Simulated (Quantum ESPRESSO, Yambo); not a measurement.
# PbSe (Clausthalite): G0W0 with Yambo, start to end, part 3 of 3

Aim: the G0W0 gap of PbSe (Clausthalite) on PBE, step by step.

Quantum ESPRESSO 7.5 and Yambo 5.3.0; PBE and many-body steps on it, plane waves. Known limits of the many-body steps: not at the basis limit; model gap, bands may invert with spin-orbit coupling; no spin-orbit coupling; coarse k mesh.

So far. Step 3 (Bands along the symmetry lines): The gap is 0.298 eV, as in the run before at this level. Step 4 (Empty states on the mesh, 4×4×4 mesh, 107 bands): On this mesh the gap is 0.298 eV.

**6. Screening and self-energy, 4×4×4 mesh, 107 bands, screening to 149.7 eV**

Now the one-shot GW correction: screening in the RPA, then the self-energy of the levels asked for.

This step: G0W0 on PBE, plane waves, norm-conserving pseudopotentials.

Input file gw1.in:

```
HF_and_locXC
gw0
dyson
ppa
em1d
rim_cut
RandQpts= 1000000
RandGvec= 1 RL
EXXRLvcs= 104 Ry
VXCRLvcs= 416 Ry
Chimod= "HARTREE"
% BndsRnXp
 1 | 107 |
%
NGsBlkXp= 11 Ry
% LongDrXp
 1 | 1 | 1 |
%
% GbndRnge
 1 | 107 |
%
DysSolver= "n"
ExtendOut
PPAPntXp= 27.21138 eV
% QPkrange
 3 | 3 | 22 | 25 |
 1 | 1 | 22 | 25 |
%
```

Command:

```console
> OMP_NUM_THREADS=1 mpirun -n 4 yambo -F gw1.in -J gw1 -C gw1 > gw1.log
```

The program printed:

```text
 Yambo, version 5.3.0

 [02] CORE Variables Setup
 =========================

  [... cell, symmetries and grids as in the set-up ...]

  [02.05] Energies & Occupations
  ==============================

  [X] === General ===
  [X] Electronic Temperature                        :  0.000000  0.000000 [eV K]
  [X] Bosonic    Temperature                        :  0.000000  0.000000 [eV K]
  [X] Finite Temperature mode                       : no
  [X] El. density                                   :  0.80221E+24 [cm-3]
  [X] Fermi Level                                   :  10.89615 [eV]

  [X] === Gaps and Widths ===
  [X] Conduction Band Min                           :  0.297510 [eV]
  [X] Valence Band Max                              :  0.000000 [eV]
  [X] Filled Bands                                  :  23
  [X] Empty Bands                                   :   24  107
  [X] Direct Gap                                    :  0.297510 [eV]
  [X] Direct Gap localized at k                     :  3
  [X] Indirect Gap                                  :  0.297510 [eV]
  [X] Indirect Gap between kpts                     :  3  3
  [X] Last valence band width                       :  3.231584 [eV]
  [X] 1st conduction band width                     :  4.417137 [eV]

 [03] Transferred momenta grid and indexing
 ==========================================

 IBZ Q-points                                      :   8
 BZ  Q-points                                      :   64

 K/Q-points units:
 rlu = crystal or reduced units; cc = cartesian coordinates; iku = interal k-units

 Q [1]          [rlu]:  0.000000  0.000000  0.000000
 Q [2]          [rlu]: -0.51579E-17 -0.51579E-17  0.25000
 Q [3]          [rlu]:  0.10316E-16  0.10316E-16 -0.50000
 Q [4]          [rlu]:  0.93036E-17  0.25000      0.25000
 Q [5]          [rlu]:  0.22598E-16  0.25000      0.50000
 Q [6]          [rlu]:  0.10316E-16  0.25000     -0.25000
 Q [7]          [rlu]: -0.18607E-16 -0.50000     -0.50000
 Q [8]          [rlu]:  0.250000 -0.500000 -0.250000

 [04] Coloumb potential Random Integration (RIM)
 ===============================================

  [04.01] RIM initialization
  ==========================

  * Diagonal components only detected *

  8 x (sBL volume)        :  0.080128 [a.u.]
  sBZ random points       :  1000000
  Points outside the sBZ  :   7987327
  RL volume               :  0.641021 [a.u.]
  Integrated volume       :  0.642038 [a.u.]

  [04.02] RIM integrals
  =====================

  Gamma point sphere radius             :  0.078201 [a.u.]
  Points outside the sphere             :   799513
  [Int_sBZ(q=0) 1/q^2]*(Vol_sBZ)^(-1/3) =:  7.764325
                                 should be <:  7.795600

  Summary of Coulomb integrals for non-metallic bands |Q|[au] RIM/Bare

  Q [1] 0.100000E-4 0.995988 * Q [2] 0.235200 1.066323
  Q [4] 0.271586 1.065367 * Q [6] 0.384081 1.027419
  Q [5] 0.450374 1.020609 * Q [3] 0.470401 1.018019
  Q [7] 0.543172 1.014680 * Q [8] 0.607285 1.011727

 [05] Dipoles
 ============

  [05.01] Setup: observables and procedures
  =========================================

 [06] Dynamic Dielectric Matrix (PPA)
 ====================================

 [WR./gw1//ndb.pp]---------------------------------------------------------------
  Brillouin Zone Q/K grids (IBZ/BZ)                :    8   64    8   64
  RL vectors                                       :   8099 [WF]
  Coulomb cutoff potential                         : none
  Electronic Temperature                           :  0.000000 [K]
  Bosonic    Temperature                           :  0.000000 [K]
  PPA    diel. fun.  energies                      : Perdew, Burke & Ernzerhof(X)+Perdew, Burke & Ernzerhof(C)
  wavefunctions                                    : Perdew, Burke & Ernzerhof(X)+Perdew, Burke & Ernzerhof(C)
  Global Gauge                                     : length
  X matrix size                                    :  283
  X band range                                     :    1  107
  X e/h energy range                               : -1.000000 -1.000000 [eV]
  X Time ordering                                  : R
  X Hxc Kernel                                     : HARTREE
  X Drude frequency                                :  0.000000  0.000000
  X poles                                          :  100.0000 [o/o]
  RL vectors in the sum                            :   8099
  [r,Vnl] included                                 : yes
  Field direction                                  :  0.577350E-5  0.577350E-5  0.577350E-5
  BZ energy Double Grid                            : no
  BZ energy DbGd points                            : 0
  BZ Q point size factor                           : -1.000000
  X Optical Averaged directions                    : none

 [07] Local Exchange-Correlation + Non-Local Fock
 ================================================

 [VXC] Plane waves :   55369
 [EXS] Plane waves :   6975

 QP @ state[ 1 ] K range:  1  1
 QP @ state[ 1 ] b range:  22  25
 QP @ state[ 2 ] K range:  3  3
 QP @ state[ 2 ] b range:  22  25

 [xc] Functional : Perdew, Burke & Ernzerhof(X)+Perdew, Burke & Ernzerhof(C)
 [xc] LIBXC used to calculate xc functional
  PP Number of Atomic Species                      :  2
  NLCC RL compoments                               :   55369
  PP Number of Atomic Species                      :  2
  NLCC RL compoments                               :   55369

 [xc] E_xc :  -41.15683 [Ha]
      E_xc :  -82.31366 [Ry]

  Local XC kind (lXC) : Perdew, Burke & Ernzerhof(X)+Perdew, Burke & Ernzerhof(C)
  Non-Local XC kind (nlXC) : Hartree-Fock

  Corrections @ K [1] :  [eV]
 <22|nlXC|22> = -15.88489 -0.72744E-18 <22|lXC|22> = -13.40212 -0.18882E-15
 <23|nlXC|23> = -15.88488 -0.85795E-17 <23|lXC|23> = -13.40212  0.14161E-15
 <24|nlXC|24> = -7.263871  0.53560E-18 <24|lXC|24> = -12.07268  0.67672E-23
 <25|nlXC|25> = -7.263923 -0.36584E-17 <25|lXC|25> = -12.07267 -0.14161E-15

  Corrections @ K [3] :  [eV]
 <22|nlXC|22> = -16.19087 -0.10529E-17 <22|lXC|22> = -13.87785  0.94409E-16
 <23|nlXC|23> = -15.40188 -0.16873E-16 <23|lXC|23> = -14.43831 -0.26539E-16
 <24|nlXC|24> = -7.331940 -0.52934E-17 <24|lXC|24> = -10.42884 -0.23602E-16
 <25|nlXC|25> = -7.404208 -0.41319E-18 <25|lXC|25> = -10.87734  0.64669E-20

 [08] Dyson equation: Newton solver
 ==================================

  [08.01] G0W0 (W PPA)
  ====================

  [  GW  ] Bands range     :    1  107
  [GW/PPA] G damping       :  0.100000 [eV]

  QP @ state[ 1 ] K range:  1  1
  QP @ state[ 1 ] b range:  22  25
  QP @ state[ 2 ] K range:  3  3
  QP @ state[ 2 ] b range:  22  25

   Sc/G bands                                       :    1  107
   Sc/G damping                                     :  0.100000 ev
   Sc bands terminator                              : no
   Sx RL components                                 :   6975

   QP @ state[ 1 ] K range                          :  1  1
   QP @ state[ 1 ] b range                          :  22  25
   QP @ state[ 2 ] K range                          :  3  3
   QP @ state[ 2 ] b range                          :  22  25
   GF energies kind                                 : Perdew, Burke & Ernzerhof(X)+Perdew, Burke & Ernzerhof(C)
   GF WF`s kind                                     : Perdew, Burke & Ernzerhof(X)+Perdew, Burke & Ernzerhof(C)
   Xs energies kind                                 : Perdew, Burke & Ernzerhof(X)+Perdew, Burke & Ernzerhof(C)
   Xs WF`s kind                                     : Perdew, Burke & Ernzerhof(X)+Perdew, Burke & Ernzerhof(C)

 [11] Game Over & Game summary
```

Hardware: 4 MPI ranks of Arm Neoverse V1, shared host.

Numbers from this step:

```
G0W0 gap on the points computed              : 0.3212 eV
starting gap on the mesh                     : 0.2975 eV
k of the valence top                         : 0, 0, -0.5
k of the conduction bottom                   : 0, 0, -0.5
least direct G0W0 gap on the computed points : 0.3212 eV
Z at the valence top                         : 0.7952
Z at the conduction bottom                   : 0.8093
```

The gap on the mesh goes from 0.30 eV to 0.32 eV, a correction of +0.02 eV.

Limits: finite bands, cutoff and mesh; model gap, bands may invert with spin-orbit coupling; no spin-orbit coupling; coarse k mesh. v1 is the top filled band, c1 the lowest empty one. Levels before and after the correction, in eV, zero at the valence-band top of each column:

|  | conduction bottom | valence top |
| --- | --- | --- |
| Kohn-Sham | 0.30 | 0.00 |
| G0W0 | 0.32 | 0.00 |

|  | level | energy (eV) |
| --- | --- | --- |
| Kohn-Sham | (0 0 -0.5) v2 | -1.469 |
| Kohn-Sham | (0 0 -0.5) v1 | 0.000 |
| Kohn-Sham | (0 0 -0.5) c1 | 0.298 |
| Kohn-Sham | (0 0 -0.5) c2 | 1.703 |
| G0W0 | (0 0 -0.5) v2 | -1.687 |
| G0W0 | (0 0 -0.5) v1 | 0.000 |
| G0W0 | (0 0 -0.5) c1 | 0.321 |
| G0W0 | (0 0 -0.5) c2 | 1.867 |

**7. Where the time went**

Times are wall times on the hardware named with each run, good to a factor of about two.

| step | time | memory (GiB) |
| --- | --- | --- |
| ground state | 18 s | 0.39 |
| bands along the symmetry lines | 12 s | 0.31 |
| empty states on the mesh | 15 s | 0.49 |

**8. Results**

```
PBE gap              : 0.30 eV, direct
G0W0 gap on the mesh : 0.32 eV
GW settings          : 4×4×4 mesh, 107 bands, screening to 149.7 eV, Godby-Needs plasmon pole
known limits         : not at the basis limit; model gap, bands may invert with spin-orbit coupling; no spin-orbit coupling; coarse k mesh
```

What this shows: G0W0 moves the gap on the mesh from 0.30 eV to 0.32 eV (+0.02 eV), with Z of 0.80 and 0.81 at the edges. Only 2 of the mesh's irreducible points were corrected, so a valley elsewhere could overtake. The dearest step here is «screening and self-energy». Bands and cutoff are finite, so the gap is not at the basis limit. The miss can reach some tenths of an eV and take either sign; the mesh is an error of its own. In the G0W0 run levels were corrected at 2 k points alone, so a gap called «on the mesh» is the least over those, and an edge elsewhere would be missed. The 4×4×4 mesh is coarse for this cell, which bears on the long-range parts of exchange and screening. Where an edge is built on 6p states of lead, bismuth or thallium, scalar-relativistic gaps usually stand too wide, by a few tenths to over one eV. With atoms this heavy and so narrow a gap, spin-orbit coupling can invert the bands. These scalar-relativistic gaps are then model values, not to be set against experiment, and a spin-orbit change taken from DFT can't simply be added.

[Paths, hosts, dates, memory and timing lines, banners, echoed tables and standing remarks are left out of the program output.]

[Logs are printed without paths, hosts, clocks, repeated set-up lines and the standing remarks that a program may print on its own settings, such as how far it seeks lower states.]

[Runs of the session that timed out or met a known fault of the program may be left out.]

[Hosts, paths, dates, database ids (printed as entryN), source tags and the programs' standing remarks are cut or masked in the printed files.]
